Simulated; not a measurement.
# How Tb absorbs and reflects light

Aim: the dielectric function of Tb, and the optical constants that follow from it.

Main program and level: unnamed code; DFT, PBE, plane-wave PAW, default files, scalar-relativistic, independent-particle optical response without local fields.

In doubt: a part-filled 4f shell, where there is one, can sit in one of many states, so energies may not be the lowest and differences between runs may mislead; derivatives with an open 4f shell can jump between states, which bears on forces and vibrations.

### Step 1. The structure

The structure is hexagonal, space group P6_3/mmc (No. 194). Conventional cell: a = 3.601 Å, b = 3.601 Å, c = 5.694 Å, α = 90.00°, β = 90.00°, γ = 120.00°. Nearest to Tb lie 12 Tb at 3.53 to 3.60 Å.

Coordinates:

```cif
data_structure
_symmetry_space_group_name_H-M 'P 1'
_symmetry_Int_Tables_number 1
_cell_length_a 3.6010
_cell_length_b 3.6010
_cell_length_c 5.6936
_cell_angle_alpha 90.000
_cell_angle_beta 90.000
_cell_angle_gamma 120.000
_cell_volume 63.94
loop_
_atom_site_label
_atom_site_type_symbol
_atom_site_fract_x
_atom_site_fract_y
_atom_site_fract_z
_atom_site_occupancy
Tb1 Tb 0.66667 0.33333 0.75000 1
Tb2 Tb 0.33333 0.66667 0.25000 1
```

### Step 2. Ground state and bands

First the ground state: is it a metal or has it a gap?

This step: DFT, PBE, plane-wave PAW, default files, scalar-relativistic, ground state.

input.yaml

```yaml
crystal:
  lattice:
    - [3.601, 0.0, 0.0]
    - [-1.8005, 3.118557479, 0.0]
    - [0.0, 0.0, 5.6936]
  atoms:
    - { symbol: Tb, position: [0.6666666667, 0.3333333333, 0.75], spin: 6.0 }
    - { symbol: Tb, position: [0.3333333333, 0.6666666667, 0.25], spin: 6.0 }
magnetization:
  spin_polarized: true
kpoints:
  mp_grid: { grid: [7, 7, 4] }
  band_path:
    path:
      - [[0.0, 0.0, 0.0], [0.5, 0.0, 0.0], [0.33333333, 0.33333333, 0.0], [0.0, 0.0, 0.0], [0.0, 0.0, 0.5], [0.5, 0.0, 0.5], [0.33333333, 0.33333333, 0.5], [0.0, 0.0, 0.5]]
      - [[0.5, 0.0, 0.5], [0.5, 0.0, 0.0]]
      - [[0.33333333, 0.33333333, 0.0], [0.33333333, 0.33333333, 0.5]]
    npoints: 6
scf:
  occupations: { method: fermi_dirac, width: 0.05 }
  n_extra_bands: 12
hamiltonian:
  xc: pbe
  pseudopotentials: { kind: paw }
output:
  forces: true
  stress: true
  populations: true
  write_bands: true
  write_density: true
  write_potential: true
  elf: true
  volumetric_format: npy
```

Run with:

```sh
$ dft run input.yaml --threads 4 --pin off --max-ram 8192MiB --backend cpu --events-out ev --progress --plain --runs-dir out
```

Numbers of over 12 decimals in the logs are rounded to 6 here.

The log of the run:

```text
Warning: where this run starts from atoms, the 4f shell of Tb (site 0, from 0) starts with a moment of 5.55 μB, by Hund's first rule and in the place of the 6.00 μB that the deck gives it, the electrons of either spin spread evenly over its orbitals. The first iterations hold it so, then one of them chooses the order of the orbitals in the run's own bands; that SCF has its whole band count from the start. From atoms the spins of two such shells start parallel, and a state with them opposed can lie lower; the other sense is tried behind the close alone, where the run goes by scf.lower_state_search: [rest of the remark cut]
Warning: where this run starts from atoms, the 4f shell of Tb (site 1, from 0) starts with a moment of 5.55 μB, by Hund's first rule and in the place of the 6.00 μB that the deck gives it, the electrons of either spin spread evenly over its orbitals. The first iterations hold it so, then one of them chooses the order of the orbitals in the run's own bands; that SCF has its whole band count from the start. From atoms the spins of two such shells start parallel, and a state with them opposed can lie lower; the other sense is tried behind the close alone, where the run goes by scf.lower_state_search: [rest of the remark cut]
Tb: projections on atomic orbitals take those of the free atom [Kr 4d10] 4f9 5s2 5p6 5d0 6s2, of charge +0.00 (hamiltonian.pseudopotentials.projection_atoms); the dataset's partial waves leave at most 4.5e-4 of an orbital's norm unspanned inside its sphere
scf.n_extra_bands = 12 over 19 filled bands (N_el = 38.0): the run solves 31 bands
Engine: dft, x86_64-unknown-linux-gnu
Pseudopotentials: kind: paw
Pseudopotential: Tb, paw, valence charge 19, recommended cutoff 420 eV (normal), Tb.paw
Functional definition: PBE
  parameter kappa = 0.804
  parameter beta = 0.066725
  exchange = pbe_x(kappa = kappa, mu = beta*pi^2/3)
  correlation = pbe_c(beta = beta)
Crystal: 2 atoms, lattice volume = 63.939 Å³
Basis set: ecut = 420 eV, 1231 PW (Γ), exchange–correlation on 50×50×80 points (8 copies of the dense FFT grid, shifted against one another)
Bands: 31, of which v1, the nominal top of the filled ones, is band 19 counted from 1 (18 counted from 0)
Symmetry: 24 space group operations
Space group: P63/mmc (ITA 194), of the structure as read, at distance tolerance 4.0e-5 Å
Magnetic group: BNS 194.263 (UNI 1493), of the structure as read, at distance tolerance 4.0e-5 Å
k-points: 24 of 196
Non-local potential: Tb, projectors of the file, l = 0: 3, l = 1: 2, l = 2: 2, l = 3: 3
PAW form: soft (Blöchl's): semilocal exchange-correlation on the pseudo side does not see the compensation charge
PAW one-centre angular grid: Tb, 590 points (default); XC on 64 Gauss nodes
Initial density: superposition of atomic densities (chi_scale 0.1, normalization cell)
Initial wavefunctions: pseudopotential atomic-orbital guess
Functional: x = pbe(κ = 0.804, μ = 0.219515), c = pbe(β = 0.066725)
SCF iter   1: F=—  HF=-19889.778381 eV  |F-HF|=—  |Δ(HF+E_count)|=         —  Δρ=3.39e-2 (↑5.31e-3 ↓3.39e-2)  dr2=6.33e-1  dr2_m=1.80e-1  M=11.461 μB ∫|m|=11.466 μB  β_m=0.30  ethr=3.10e-3  ⟨swp⟩=5.5  Hψ=5734  notcnv=0  defer=12
preconditioner: auto → Kerker (q_TF=auto, 2.502 Å⁻¹)  [metal: Δε(μ)=0.009 eV  Ē_g=10.878 eV  σ=0.050 eV  W_gap=0.04  n_scr=22 (ndim 8)  ℏωp=27.1 eV  f_vac=0.000  D(μ)=2.54/eV (n_scr^D=22)]
spin=Collinear: Kerker preconditioning applied to the charge; magnetization (m = ρ↑ − ρ↓) channel mixes plain (no charge-response kernel on spin).
SCF iter   2: F=—  HF=-19888.879308 eV  |F-HF|=—  |Δ(HF+E_count)|=   8.99e-1  Δρ=2.58e-2 (↑5.86e-3 ↓2.58e-2)  dr2=3.20e-1  dr2_m=1.31e-1  M=11.505 μB ∫|m|=11.509 μB  β_m=0.58  ethr=1.67e-3  ⟨swp⟩=3.2  Hψ=2961  notcnv=0  defer=13
SCF iter   3: F=—  HF=-19888.736822 eV  |F-HF|=—  |Δ(HF+E_count)|=   1.42e-1  Δρ=1.65e-2 (↑5.34e-3 ↓1.65e-2)  dr2=2.81e-1  dr2_m=1.96e-2  M=11.687 μB ∫|m|=11.697 μB  β_m=0.53  ethr=8.42e-4  ⟨swp⟩=3.5  Hψ=3176  notcnv=0  defer=13
SCF iter   4: F=—  HF=-19887.349714 eV  |F-HF|=—  |Δ(HF+E_count)|=    1.39e0  Δρ=3.50e-3 (↑2.27e-3 ↓3.50e-3)  dr2=1.55e-2  dr2_m=2.72e-3  M=11.785 μB ∫|m|=11.792 μB  β_m=0.76  ethr=7.39e-4  ⟨swp⟩=3.0  Hψ=3442  notcnv=0  defer=13
SCF iter   5: F=—  HF=-19887.171978 eV  |F-HF|=—  |Δ(HF+E_count)|=   1.78e-1  Δρ=1.20e-3 (↑8.73e-4 ↓1.20e-3)  dr2=1.20e-3  dr2_m=3.82e-4  M=11.872 μB ∫|m|=11.875 μB  β_m=0.88  ethr=4.08e-5  ⟨swp⟩=2.9  Hψ=3399  notcnv=0  defer=23
SCF iter   6: F=—  HF=-19887.169177 eV  |F-HF|=—  |Δ(HF+E_count)|=         —  Δρ=1.20e-2 (↑2.72e-4 ↓1.20e-2)  dr2=1.65e-2  dr2_m=2.12e-2  M=11.907 μB ∫|m|=11.911 μB  β_m=0.88  ethr=3.16e-6  ⟨swp⟩=2.0  Hψ=2781  notcnv=0  defer=24
Mixer restart at iter 6: flushing history
iteration 6: the lowest order of the open f orbitals that was found in this iteration's bands is taken; the next order that was found lies 74 meV over it there
SCF iter   7: F=—  HF=-19887.379762 eV  |F-HF|=—  |Δ(HF+E_count)|=         —  Δρ=6.01e-3 (↑1.38e-3 ↓6.01e-3)  dr2=1.02e-2  dr2_m=7.47e-3  M=11.843 μB ∫|m|=11.848 μB  β_m=0.88  ethr=3.16e-6  ⟨swp⟩=3.3  Hψ=4008  notcnv=0  defer=26
Mixer restart at iter 7: flushing history
SCF iter   8: F=—  HF=-19887.386966 eV  |F-HF|=—  |Δ(HF+E_count)|=         —  Δρ=1.22e-3 (↑1.22e-3 ↓1.07e-3)  dr2=1.05e-3  dr2_m=2.03e-4  M=11.858 μB ∫|m|=11.863 μB  β_m=0.88  ethr=3.16e-6  ⟨swp⟩=2.5  Hψ=3251  notcnv=0  defer=31
[...]
SCF iter  14: F=—  HF=-19887.311439 eV  |F-HF|=—  |Δ(HF+E_count)|=   5.09e-1  Δρ=1.20e-3 (↑6.42e-4 ↓1.20e-3)  dr2=5.50e-4  dr2_m=1.35e-4  M=11.984 μB ∫|m|=11.984 μB  β_m=0.96  ethr=1.32e-4  ⟨swp⟩=2.8  Hψ=2675  notcnv=0  defer=36
SCF iter  15: F=—  HF=-19887.312756 eV  |F-HF|=—  |Δ(HF+E_count)|=   1.32e-3  Δρ=6.41e-4 (↑6.07e-4 ↓6.41e-4)  dr2=4.10e-4  dr2_m=6.78e-5  M=12.017 μB ∫|m|=12.017 μB  β_m=0.95  ethr=1.45e-6  ⟨swp⟩=2.1  Hψ=2889  notcnv=0  defer=36
SCF iter  16: F=—  HF=-19887.313176 eV  |F-HF|=—  |Δ(HF+E_count)|=         —  Δρ=5.76e-4 (↑4.91e-4 ↓5.76e-4)  dr2=4.00e-4  dr2_m=3.76e-5  M=12.034 μB ∫|m|=12.034 μB  ethr=1.08e-6  ⟨swp⟩=2.2  Hψ=2918  notcnv=0  defer=36
Mixer restart at iter 16: flushing history
SCF iter  17: F=—  HF=-19887.386778 eV  |F-HF|=—  |Δ(HF+E_count)|=         —  Δρ=4.25e-5 (↑2.23e-5 ↓4.25e-5)  dr2=9.14e-7  dr2_m=4.28e-7  M=11.894 μB ∫|m|=11.899 μB  β_m=0.95  ethr=1.15e-8  ⟨swp⟩=7.4  Hψ=4702  notcnv=0  defer=28
SCF iter  18: F=—  HF=-19887.386780 eV  |F-HF|=—  |Δ(HF+E_count)|=   2.21e-6  Δρ=2.24e-5 (↑2.24e-5 ↓1.48e-5)  dr2=1.32e-7  dr2_m=1.55e-7  M=11.896 μB ∫|m|=11.901 μB  β_m=0.97  ethr=2.40e-9  ⟨swp⟩=2.0  Hψ=2908  notcnv=0  defer=27
SCF iter  19: F=—  HF=-19887.386780 eV  |F-HF|=—  |Δ(HF+E_count)|=   2.39e-7  Δρ=2.99e-5 (↑1.88e-5 ↓2.99e-5)  dr2=9.65e-7  dr2_m=9.96e-8  M=11.897 μB ∫|m|=11.902 μB  β_m=0.81  ethr=3.48e-10  ⟨swp⟩=3.0  Hψ=3029  notcnv=0  defer=27
SCF iter  20: F=—  HF=-19887.386781 eV  |F-HF|=—  |Δ(HF+E_count)|=   5.37e-7  Δρ=7.83e-6 (↑4.93e-6 ↓7.83e-6)  dr2=3.47e-8  dr2_m=1.69e-8  M=11.899 μB ∫|m|=11.903 μB  β_m=0.90  ethr=3.48e-10  ⟨swp⟩=3.0  Hψ=2931  notcnv=0  defer=27
SCF iter  21: F=—  HF=-19887.386781 eV  |F-HF|=—  |Δ(HF+E_count)|=   1.38e-7  Δρ=2.39e-6 (↑7.77e-7 ↓2.39e-6)  dr2=4.51e-9  dr2_m=7.92e-10  M=11.900 μB ∫|m|=11.905 μB  β_m=0.95  ethr=9.12e-11  ⟨swp⟩=2.6  Hψ=2658  notcnv=0  defer=27
SCF iter  22: F=-19887.386781 eV  HF=-19887.386781 eV  |F-HF|=4.18e-8  |Δ(HF+E_count)|=   4.53e-9  Δρ=8.96e-6 (↑2.85e-7 ↓8.96e-6)  dr2=4.02e-8  dr2_m=1.20e-8  M=11.900 μB ∫|m|=11.904 μB  ethr=1.19e-11  ⟨swp⟩=9.2  Hψ=9146  notcnv=0
SCF 1 converged in 22 iterations: F = -19887.386781 eV  dr2 = 4.02e-8
  greatest PAW one-centre occupation: 0.996 electrons in one spin orbital (limit 2), on the Tb atom at site 1 (counted from 0), in its partial waves of l = 0
NSCF: frozen V_eff on 57 k-points
SCF converged after 22 iterations
Magnetization: 11.8996 μB (24.9498 up, 13.0502 down)
Absolute magnetization: 11.9044 μB (∫|ρ↑−ρ↓|, with the PAW one-centre terms)
Spin contamination: 0.1454 ħ² per cell (⟨S²⟩ above its minimum at these occupations)
Per-site moments (μB) at R_I (Å): [(5.889480, 1.454124), (5.889480, 1.454124)]
Free energy (F): -19887.386781 eV
Harris-Foulkes:  -19887.386781 eV  (|F-HF|=4.18e-8)
Internal energy: -19887.284478 eV  (E = F + TS)
E sigma→0 (E₀):  -19887.335629 eV
Entropy (-TS):   -0.102303 eV (-51.151 meV/atom)
Fermi energy:    12.383070 eV
--- Per-component energies (eV) ---
  E_band       = -33.236702
  E_kinetic    = 704.543374
  E_local      = -5673.596829  (includes V_loc(G=0)·N_el)
  E_nonlocal   = 1332.001365
  E_hartree    = 2290.045874
  E_xc         = -377.557547
  E_vxc        = -408.738268  (∫ρ·V_xc dr)
  E_paw        = -13432.994531  (= ΣΔE_a)
  E_vpaw       = -567.519059  (= ΣTr[D̂ρ^β])
  E_aug_tail   = -0.000010  (compensation charges beyond the density's cutoff)
  E_ewald      = -4729.726173
  E_smearing   = -0.102303  (= −TS)
  E_closure    = -0.000000  (closes the sum)
  Σ components = -19887.386781   (vs F -19887.386781, Δ=0.00e0)
--- Forces (eV/Å), atoms counted from 1 ---
  atom   1  Tb     0.00000000     0.00000000    -0.00000000
  atom   2  Tb    -0.00000000    -0.00000000     0.00000000
  max |Σ_I F_I| component: 9.25e-18 eV/Å
--- Stress (GPa, compression-positive) ---
        0.121812       0.000000      -0.000000
        0.000000       0.121812      -0.000000
       -0.000000      -0.000000       0.912827
  P = ⅓ Tr σ = 0.3855 GPa (3.855 kbar)
--- Band table (eV; the first three rows and the last of 48) ---
  k-point 0 ↑: bands = [... 15 lower, 8.3051, 8.3051, 8.3083, 8.3141, 8.5719, 8.5830, 8.7627, 8.8706, ... 8 higher]
  k-point 1 ↑: bands = [... 15 lower, 8.3092, 8.3106, 8.3106, 8.3132, 8.5728, 8.5798, 8.7765, 8.8505, ... 8 higher]
  k-point 2 ↑: bands = [... 15 lower, 8.3004, 8.3112, 8.3112, 8.5735, 8.5735, 8.8054, 8.8054, 8.9996, ... 8 higher]
  k-point 23 ↓: bands = [... 15 lower, 12.4864, 12.8075, 12.8075, 12.9513, 12.9513, 13.0400, 13.0400, 13.0717, ... 8 higher]
--- Löwdin populations: 2 sites ---
  site symbol       q [e]    m [muB]
     0     Tb     18.9629     5.9217
     1     Tb     18.9629     5.9217
  spilling = 0.001951 (of n_electrons = 38.000000)
```

Run time: 26 s. Hardware: 4 threads of Intel Xeon at 2.50GHz (Skylake/Cascade Lake), shared host; peak memory 0.45 GiB; 86 s of CPU time.

This step gave:

```
free energy            : -19887.3868 eV
Fermi energy           : 12.38 eV
magnetization          : 11.90 μB
absolute magnetization : 11.90 μB
site moments           : 5.889, 5.889 μB
electrons              : 38
symmetry operations    : 24
pressure               : 0.3855 GPa
volume                 : 63.94 Å³
gap on the path        : 0 eV
```

There are states at the Fermi level within the smearing, so the occupations stay smeared and the carriers get a Drude term. The cell is left with a pressure of 0.4 GPa, as it stands unrelaxed at this level.

Both spins together. Electronic bands along the path, in eV, zero at the Fermi level; # counts the bands kept:

| point | #19 | #20 | #21 | #22 | #23 | #24 | #25 | #26 |
| --- | --- | --- | --- | --- | --- | --- | --- | --- |
| Γ | -0.19 | -0.18 | -0.10 | -0.05 | 0.25 | 0.25 | 0.30 | 0.30 |
| halfway | -0.20 | -0.18 | -0.11 | -0.06 | 0.01 | 0.19 | 0.30 | 0.31 |
| M | -1.04 | -0.64 | -0.08 | 0.00 | 0.04 | 0.07 | 0.17 | 0.28 |
| halfway | -0.65 | -0.57 | -0.09 | -0.07 | 0.02 | 0.03 | 0.09 | 0.28 |
| K | -0.33 | -0.11 | -0.11 | -0.02 | -0.02 | 0.07 | 0.10 | 0.10 |
| halfway | -0.26 | -0.25 | -0.18 | -0.15 | 0.01 | 0.08 | 0.16 | 0.30 |
| Γ | -0.19 | -0.18 | -0.10 | -0.05 | 0.25 | 0.25 | 0.30 | 0.30 |
| halfway | -0.23 | -0.20 | -0.14 | -0.04 | 0.26 | 0.26 | 0.29 | 0.29 |
| A | -0.27 | -0.27 | -0.08 | -0.08 | 0.27 | 0.27 | 0.27 | 0.27 |
| halfway | -0.30 | -0.30 | -0.03 | -0.03 | 0.23 | 0.23 | 0.24 | 0.24 |
| L | -0.14 | -0.14 | -0.02 | -0.02 | 0.05 | 0.05 | 0.19 | 0.19 |
| halfway | -0.11 | -0.11 | 0.05 | 0.05 | 0.14 | 0.14 | 0.20 | 0.20 |
| H | -0.35 | -0.35 | -0.22 | -0.22 | -0.06 | -0.06 | 0.10 | 0.10 |
| halfway | -0.29 | -0.29 | -0.01 | -0.01 | 0.19 | 0.19 | 0.21 | 0.21 |
| A | -0.27 | -0.27 | -0.08 | -0.08 | 0.27 | 0.27 | 0.27 | 0.27 |
| jump to L | -0.14 | -0.14 | -0.02 | -0.02 | 0.05 | 0.05 | 0.19 | 0.19 |
| halfway | -0.32 | -0.28 | -0.13 | -0.07 | -0.03 | 0.09 | 0.11 | 0.11 |
| M | -1.04 | -0.64 | -0.08 | 0.00 | 0.04 | 0.07 | 0.17 | 0.28 |
| jump to K | -0.33 | -0.11 | -0.11 | -0.02 | -0.02 | 0.07 | 0.10 | 0.10 |
| halfway | -0.30 | -0.24 | -0.24 | -0.04 | -0.04 | -0.01 | 0.10 | 0.10 |
| H | -0.35 | -0.35 | -0.22 | -0.22 | -0.06 | -0.06 | 0.10 | 0.10 |

Spin density in the ac plane at fractional y = 0.333, with atoms of Tb within 0.2 Å of it.

Ten even steps from '_' (0 e/Å³) to '@' (14 e/Å³), each cell a mean:
```
____________________________
____________________________
____________________________
________________::----..____
______________..++%%##::____
______________..++@@%%::____
________________::==--..____
____________________________
____________________________
____________________________
____________________________
____________________________
____________________________
____________________________
____________________________
____________________________
____________________________
____________________________
____________________________
____________________________
____________________________
____________________________
```
Atoms in or near the plane, at fractional coordinates: Tb at (0.67, 0.75).

Electrostatic potential energy in the ac plane at fractional y = 0.333, with atoms of Tb within 0.2 Å of it. With pseudopotentials it is smooth inside the atoms' cores, unlike the true potential.

Ten even steps from '0' (-47 eV) to '9' (14 eV), each cell a mean:
```
99999998888899
99999987656789
99999875322468
99999852000147
89999741000036
89999741000026
89999852000137
99999864211368
99999987545678
99999998888899
99999999999999
99999999999999
99999999999999
98889999999999
88888999999999
87778899999999
87778899999999
88778899999999
98888999999999
99999999999999
99999999999999
99999999999999
```
Atoms in or near the plane, at fractional coordinates: Tb at (0.67, 0.75).

(Part 1 of 2 ends here.)

[Logs are printed without paths, hosts, clocks, repeated set-up lines and the standing remarks that a program may print on its own settings, such as how far it seeks lower states.]

[Hosts, paths, dates, database ids (printed as entryN), source tags and the programs' standing remarks are cut or masked in the printed files.]
